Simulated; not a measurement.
# vanadium_B in BN (F-43m), charge 0, part 2 of 2

How does the lattice of BN (F-43m) respond to vanadium_B at charge 0, and which states lie at the filling edge? The model is a cell of 64 host atoms with 1 B taken out and 1 V put in.

Plane-wave PAW DFT, PBE; relaxation and single points of a defect supercell.

So far: The starting structure; Geometry, PBE.

### 3. Single point on the relaxed structure

Level of this step: plane-wave PAW DFT, PBE; single point of a neutral defect supercell on the structure relaxed with PBE.

The relaxed structure is kept and the sampling changed to a 2×2×2 shifted mesh. This run also reports how far each state near the gap is spread, and the spin density at the nuclei.

The sampling is now a 2×2×2 shifted mesh.

Input file q0_M2.point/input.yaml:

```yaml
crystal:
  checkpoint: "../q0_M2.relax_smeared.run"
  host: checkpoint
basis:
  ecutwfc: 420
  xc_grid: 2
hamiltonian:
  xc: pbe
kpoints:
  mp_grid: { grid: [2, 2, 2], shift: [0.5, 0.5, 0.5] }
magnetization:
  spin_polarized: true
  initial_magnetization: 2
  spin_locking: { lock_magnetization: hard }
scf:
  occupations: { method: fermi_dirac, width: 0.01 }
  max_iter: 60
output:
  forces: true
  eigenvalues: true
  charged_corrections:
    epsilon: 4.61
    static_epsilon: 6.97
    defect_position: [0.5, 0.5, 0.5]
  eigenstates: { localisation: true }
  populations: true
  efg: {}
  band_densities: [{ bands: [v1, v1] }, { bands: [c1, c1] }]
  write_density: true
  write_potential: true
  volumetric_format: npy
  elf: true
checkpoint:
  read: "../q0_M2.relax_smeared.run"
  write: "../q0_M2.point.run"
  compress: false
  write_wavefunctions: false
  write_every: 100000
```

Launch:

```
> dft run input.yaml --threads 4 --pin off --max-ram 9420MiB --backend cpu --events-out ev --progress --plain --runs-dir out
```

Numbers of over 12 decimals in the logs are rounded to 6 here.

The log of the run:

```text
[...]
Warning: the atoms were moved onto the symmetric positions of the space group found under crystal.symmetry.tolerance 1.0e-5 (fractional; [...]
Warning: at least one further symmetry operation maps every atom of the structure, as the run holds it, onto an atom to within 2.36e-5 (fractional), and is not used: no operation is sought that the atoms, as the run holds them, miss by more than 2.00e-5, [...]
Warning: checkpoint.read: the run can stay near the saved state's solution: 52 site(s) moved relative to the saved geometry (max |Δs| = 4.336e-6 fractional); [...]
crystal.checkpoint: the structure is that of <dir>, a `relax` run, at its step 5: its result, under pbe at a charge of 0 e; 64 atoms read, 1 with a starting moment; crystal.structure_sha256 for this input is
[...]
Crystal: 64 atoms, lattice volume = 380.976 Å³
Basis set: ecut = 420 eV, 7441 PW (Γ), exchange–correlation on 100×100×100 points (8 copies of the dense FFT grid, shifted against one another)
Bands: 198, of which v1, the nominal top of the filled ones, is band 133 counted from 1 (132 counted from 0)
Symmetry: 6 space group operations
[...]
k-points: 2 of 8 (time reversal used)
[...]
Starting moments: Σ|m| = 2 μB on 1 of 64 sites; this step starts from the density that it was given
[...]
iter 1 solved again at ethr=1.72e-5 eV; its pass at ethr=3.10e-3 eV (dr2=4.58e-2 eV) is discarded
[...]
SCF iter   7: F=-20102.941451 eV  HF=-20102.941451 eV  |F-HF|=1.87e-8  |Δ(HF+E_count)|=   9.19e-8  Δρ=2.30e-6 (↑2.30e-6 ↓1.61e-6)  dr2=5.12e-8  dr2_m=1.40e-9  M=2.000 μB ∫|m|=2.174 μB  ethr=3.76e-11  ⟨swp⟩=10.5  Hψ=4530  notcnv=0
SCF 1 converged in 7 iterations: F = -20102.941451 eV  dr2 = 5.12e-8
[...]
SCF converged after 7 iterations
[...]
Magnetization: 2.0000 μB (134.0000 up, 132.0000 down)
Absolute magnetization: 2.1755 μB (∫|ρ↑−ρ↓|, with the PAW one-centre terms)
[...]
Per-site moments (μB) at R_I (Å): [(2.3823950599492578e-6, 0.647145), (0.000105896, 0.643425), (0.000106012, 0.643418), [... 61 left out ...]
Free energy (F): -20102.941451 eV
[...]
Internal energy: -20102.941451 eV  (E = F + TS)
E sigma→0 (E₀):  -20102.941451 eV
Fermi energy:    14.887746 (↑ 14.887746, ↓ 13.637003) eV
[...]
--- Forces (eV/Å), atoms counted from 1 ---
  atom   1  B     -0.00006290    -0.00006290    -0.00006290
  atom   2  B      0.01535473     0.01137086    -0.01115441
  [... 5 atoms left out ...]
  atom   8  N      0.08052693     0.08052693    -0.08061421
  [... 18 atoms left out ...]
  atom  27  B     -0.07084817     0.07059783    -0.07646180
  atom  28  B     -0.07048232     0.07652901    -0.07048232
  [... 2 atoms left out ...]
  atom  31  N      0.08052693    -0.08061421     0.08052693
  [... 14 atoms left out ...]
  atom  46  N     -0.08072091    -0.08072091    -0.08072091
  [... 3 atoms left out ...]
  atom  50  B      0.07652901    -0.07048232    -0.07048232
  [... 2 atoms left out ...]
  atom  53  N     -0.08061421     0.08052693     0.08052693
  [... 3 atoms left out ...]
  atom  57  V      0.00059822     0.00059822     0.00059822
  atom  58  B     -0.07646180     0.07059783    -0.07084817
  [... 1 atom left out ...]
  atom  60  B      0.07059783    -0.07646180    -0.07084817
  [... 4 atoms left out ...]
  max |Σ_I F_I| component: 3.01e-8 eV/Å
--- PAW observables at the nuclei: V_zz in 10²¹ V/m², potentials from the cell's mean, atoms counted from 1 ---
  [... 14 lines on atoms farther from the defect left out ...]
  atom   8  N  V_zz =    -4.404509   η = 0.0001   by run symmetry: allowed
            electrostatic potential = -519.000101 V   contact ρ = 1411.647103 e/Å³   contact ρ_s (e/Å³): all electrons -0.131957, valence -0.147697
  [... 36 lines on atoms farther from the defect left out ...]
  atom  27  B  V_zz =    +0.265146   η = 0.3563   by run symmetry: allowed
[...]
atom  28  B  V_zz =    +0.265156   η = 0.3561   by run symmetry: allowed
[...]
atom  31  N  V_zz =    -4.404509   η = 0.0001   by run symmetry: allowed
[...]
atom  46  N  V_zz =    -4.403680   η = 0.0000   by run symmetry: allowed
[...]
atom  50  B  V_zz =    +0.265156   η = 0.3561   by run symmetry: allowed
[...]
atom  53  N  V_zz =    -4.404509   η = 0.0001   by run symmetry: allowed
[...]
atom  57  V  V_zz =    +0.001187   η = 0.0000   by run symmetry: allowed
[...]
atom  58  B  V_zz =    +0.265146   η = 0.3563   by run symmetry: allowed
[...]
atom  60  B  V_zz =    +0.265146   η = 0.3563   by run symmetry: allowed
[...]
--- Band table (eV) ---
[...]
[... further k-points left out ...]
--- Löwdin populations: 64 sites ---
  site symbol       q [e]    m [muB]
     0      B      2.6855     0.0000
     1      B      2.6869     0.0003
  [... 5 atoms left out ...]
     7      N      5.3677    -0.0212
  [... 18 atoms left out ...]
    26      B      2.7177     0.0104
    27      B      2.7178     0.0104
  [... 2 atoms left out ...]
    30      N      5.3677    -0.0212
  [... 14 atoms left out ...]
    45      N      5.3677    -0.0212
  [... 3 atoms left out ...]
    49      B      2.7178     0.0104
  [... 2 atoms left out ...]
    52      N      5.3677    -0.0212
  [... 3 atoms left out ...]
    56      V     11.9798     1.9235
    57      B      2.7177     0.0104
  [... 1 atom left out ...]
    59      B      2.7177     0.0104
  [... 4 atoms left out ...]
  spilling = 0.003532 (of n_electrons = 266.000000)
--- Band densities, each state counted as filled ---
  window                                       electrons  max residual (eV)  cut levels
  bands: [v1, v1]                    1.000000 + 1.000000             3.1e-4           4
  bands: [c1, c1]                    1.000000 + 1.000000             3.1e-4           4
```

The job ended after 24 s (4 threads of Arm Neoverse V2, shared host; peak memory 1.7 GiB; 81 s of CPU time).

Under PBE at a 2×2×2 shifted mesh the largest force component on this structure is 0.08 eV/Å.

States next to the filling edge at the first k-point, on the run's own zero (eigenstates.tsv). The participation number counts the atoms that a state is spread over, of 64; bands count from 0.

| spin | band | energy (eV) | occupation | participation | largest share on | share |
| --- | --- | --- | --- | --- | --- | --- |
| down | 126 | 10.268 | 1.00 | 43.8 | N32 | 0.04 |
| down | 127 | 10.589 | 1.00 | 23.9 | N46 | 0.14 |
| down | 128 | 10.589 | 1.00 | 23.9 | N31 | 0.11 |
| down | 129 | 10.680 | 1.00 | 9.3 | N8 | 0.28 |
| down | 130 | 11.133 | 1.00 | 41.8 | N46 | 0.06 |
| down | 131 | 11.133 | 1.00 | 41.8 | N31 | 0.05 |
| down | 132 | 16.141 | 0.00 | 3.2 | V57 | 0.55 |
| down | 133 | 16.141 | 0.00 | 3.2 | V57 | 0.55 |
| down | 134 | 16.171 | 0.00 | 6.2 | V57 | 0.39 |
| down | 135 | 16.346 | 0.00 | 3.6 | V57 | 0.52 |
| down | 136 | 16.346 | 0.00 | 3.6 | V57 | 0.52 |
| up | 128 | 10.517 | 1.00 | 23.8 | N31 | 0.10 |
| up | 129 | 10.603 | 1.00 | 11.0 | N8 | 0.25 |
| up | 130 | 11.091 | 1.00 | 45.7 | N46 | 0.04 |
| up | 131 | 11.091 | 1.00 | 45.7 | V57 | 0.04 |
| up | 132 | 14.048 | 1.00 | 1.7 | V57 | 0.75 |
| up | 133 | 14.048 | 1.00 | 1.7 | V57 | 0.75 |
| up | 134 | 15.720 | 0.00 | 4.5 | V57 | 0.46 |
| up | 135 | 15.861 | 0.00 | 5.2 | V57 | 0.42 |
| up | 136 | 15.861 | 0.00 | 5.2 | V57 | 0.42 |
| up | 137 | 17.407 | 0.00 | 50.6 | V57 | 0.06 |
| up | 138 | 17.515 | 0.00 | 37.7 | V57 | 0.11 |

Under PBE at the first k-point of a 2×2×2 shifted mesh, the highest filled state is spin up, spread over 2 of 64 atoms, and the lowest empty one, 1.67 eV above it, is spin up, spread over 5 of 64 atoms.

Valence electrons by atom (Löwdin), nearest atoms first, with the excess over far atoms of the same element, which can also hold differences between inequivalent host sites (the log counts sites from 0):

| atom | distance from the centre (Å) | electrons | excess |
| --- | --- | --- | --- |
| V57 | 0.00 | 11.980 | - |
| N31 | 1.82 | 5.368 | 0.091 |
| N53 | 1.82 | 5.368 | 0.091 |
| N8 | 1.83 | 5.368 | 0.091 |
| N46 | 1.83 | 5.368 | 0.091 |
| B28 | 2.61 | 2.718 | 0.028 |
| B58 | 2.61 | 2.718 | 0.028 |
| B50 | 2.61 | 2.718 | 0.028 |

The largest moments in the atoms' spheres: V57 1.30, N31 -0.01, N53 -0.01, N8 -0.01, N46 -0.01, B50 0.01 μB.

Contact couplings A = (2/3) μ0 ge μB gN μN ρs / (2S h), for each element's most abundant magnetic isotope:

| atom | isotope | distance from the centre (Å) | contact spin density (e/Å³) | A (MHz) |
| --- | --- | --- | --- | --- |
| V57 | 51V | 0.00 | -1.13 | -98.8 |
| B19 | 11B | 2.61 | 0.0746 | 7.9 |
| B28 | 11B | 2.61 | 0.0746 | 7.9 |
| B42 | 11B | 2.61 | 0.0746 | 7.9 |
| B44 | 11B | 2.62 | 0.0746 | 7.9 |
| B50 | 11B | 2.61 | 0.0746 | 7.9 |
| B59 | 11B | 2.61 | 0.0746 | 7.9 |
| B12 | 11B | 2.61 | 0.0746 | 7.9 |
| B27 | 11B | 2.61 | 0.0746 | 7.9 |
| B34 | 11B | 2.61 | 0.0746 | 7.9 |

Spin density in the ac plane at fractional y = 0.500, through the centre, with atoms of B and V within 0.45 Å of it.

Ten even steps from '_' (0.0 e/Å³) to '@' (1.8 e/Å³), each cell a mean:
```
________________________________________
________________________________________
________________________________________
________________________________________
________________________________________
________________________________________
____________________..__________________
__________________::--..________________
________________::++##--..______________
______________..==##@@++::______________
________________..--++::________________
__________________..::__________________
________________________________________
________________________________________
________________________________________
________________________________________
________________________________________
________________________________________
________________________________________
```
Columns run along a (7.2 Å), rows up along c (7.2 Å). Atoms in or near the plane, at fractional coordinates: B at (0.00, 0.00), B at (0.25, 0.25), B at (0.00, 0.50), B at (0.25, 0.75), B at (0.50, 0.00), B at (0.75, 0.25), V at (0.50, 0.50), B at (0.75, 0.75).

Electrostatic potential energy in the ac plane at fractional y = 0.500, through the centre, with atoms of B and V within 0.45 Å of it. With pseudopotentials it is smooth inside the atoms' cores, unlike the true potential.

Ten even steps from '_' (-46 eV) to '@' (14 eV), each cell a mean:
```
..==%%@@@@@@@@@@##::..==%%@@@@@@@@@@##::
##%%@@@@@@@@@@@@%%####%%@@@@@@@@@@@@%%##
@@@@@@%%%%##%%@@@@@@@@@@@@@@%%##%%@@@@@@
@@@@@@##::..++%%@@@@@@@@@@##--..==%%@@@@
@@@@@@++____--%%@@@@@@@@@@##..__::%%@@@@
@@@@@@##----**@@@@@@@@@@@@%%==::++%%@@@@
@@@@@@@@%%%%%%@@@@%%%%%%@@@@%%%%%%@@@@@@
**%%@@@@@@@@@@@@##++++**%%@@@@@@@@@@%%##
..==%%@@@@@@@@%%++++++==**@@@@@@@@@@##::
__--%%@@@@@@@@%%++++**++**@@@@@@@@@@**..
--**%%@@@@@@@@%%**==++++##@@@@@@@@@@%%++
%%@@@@@@@@@@@@@@%%##**##@@@@@@@@@@@@@@%%
@@@@@@%%****##@@@@@@@@@@@@%%**++##@@@@@@
@@@@@@**..__==%%@@@@@@@@@@##::__--%%@@@@
@@@@@@**..__==%%@@@@@@@@@@##..__--%%@@@@
@@@@@@%%++==##@@@@@@@@@@@@%%**==**%%@@@@
%%@@@@@@@@@@@@@@@@%%%%@@@@@@@@@@@@@@@@%%
--**%%@@@@@@@@@@%%++--**%%@@@@@@@@@@%%++
__--%%@@@@@@@@@@**..__--%%@@@@@@@@@@**..
```
Columns run along a (7.2 Å; values clipped at the 3rd and 97th percentile), rows up along c (7.2 Å). Atoms in or near the plane, at fractional coordinates: B at (0.00, 0.00), B at (0.25, 0.25), B at (0.00, 0.50), B at (0.25, 0.75), B at (0.50, 0.00), B at (0.75, 0.25), V at (0.50, 0.50), B at (0.75, 0.75).

ELF in the ac plane at fractional y = 0.500, through the centre, with atoms of B and V within 0.45 Å of it. It is the smooth field of the valence electrons, not physical close to the nuclei.

Ten even steps from '0' (0.02) to '9' (0.74), each cell a mean:
```
15620014631563001463
57763247865886324686
25786578642578657863
02574266310257426731
00341034100025103420
02574365210146436731
25786466322246547864
57853133267423224786
15630012699841001463
03520013899951000351
37741022489622112585
47874344235235436775
13686466311247547852
01462044100135204520
01451045200136203520
13686488521368647852
46775467754687546775
37741126864774112586
03410003510351000351
```
Columns run along a (7.2 Å), rows up along c (7.2 Å). Atoms in or near the plane, at fractional coordinates: B at (0.00, 0.00), B at (0.25, 0.25), B at (0.00, 0.50), B at (0.25, 0.75), B at (0.50, 0.00), B at (0.75, 0.25), V at (0.50, 0.50), B at (0.75, 0.75).

### 4. What came out

- charge: 0
- total moment: 2.00 μB, locked in the input
- energy gained in the first finished relaxation of this state as set up: 10.81 eV, from the randomly displaced start
- largest displacement from the ideal sites: 0.25 Å
- neighbours of V57: N 1.82, N 1.82, N 1.82, N 1.82, B 2.61, B 2.61, B 2.61, B 2.61, B 2.61, B 2.61, B 2.61, B 2.61, B 2.61, B 2.61 Å
- move of V57 off its site: 0.00 Å
- highest filled state at the first k-point: spin up, spread over 2 of 64 atoms
- lowest empty state at the first k-point: 1.67 eV above it, spin up, spread over 5 of 64 atoms
- largest moment in an atom's sphere: 1.30 μB on V57
- largest contact hyperfine coupling: -99 MHz (51V, V57)

At charge 0 the cell relaxes by 10.81 eV from its start (a figure that depends in part on that start) in its first finished relaxation; after the last one (PBE) atoms stand up to 0.25 Å from the ideal sites; at the first k-point the highest filled state is spread over 2 of 64 atoms and the lowest empty one lies 1.67 eV above it. place-levels (PBE) holds charge 0 at 2 μB. The energy fell by 10.809 eV from the randomly displaced start; against the sites as typed, N8 ends farthest off, by 0.25 Å, once the mean shift is taken out. Limits: the images are only 7.2 Å apart; PBE makes the gap too small and tends to spread out bound carriers.

[Logs are printed without paths, hosts, clocks, repeated set-up lines and the standing remarks that a program may print on its own settings, such as how far it seeks lower states.]

[Hosts, paths, dates, database ids (printed as entryN), source tags and the programs' standing remarks are cut or masked in the printed files.]

[A defect's name tells the site on which it was built; relaxed atoms can leave that site.]

[For some hosts the program warned that the k-mesh of the response run may be too coarse for force constants and the static dielectric constant; such warnings are not shown here.]
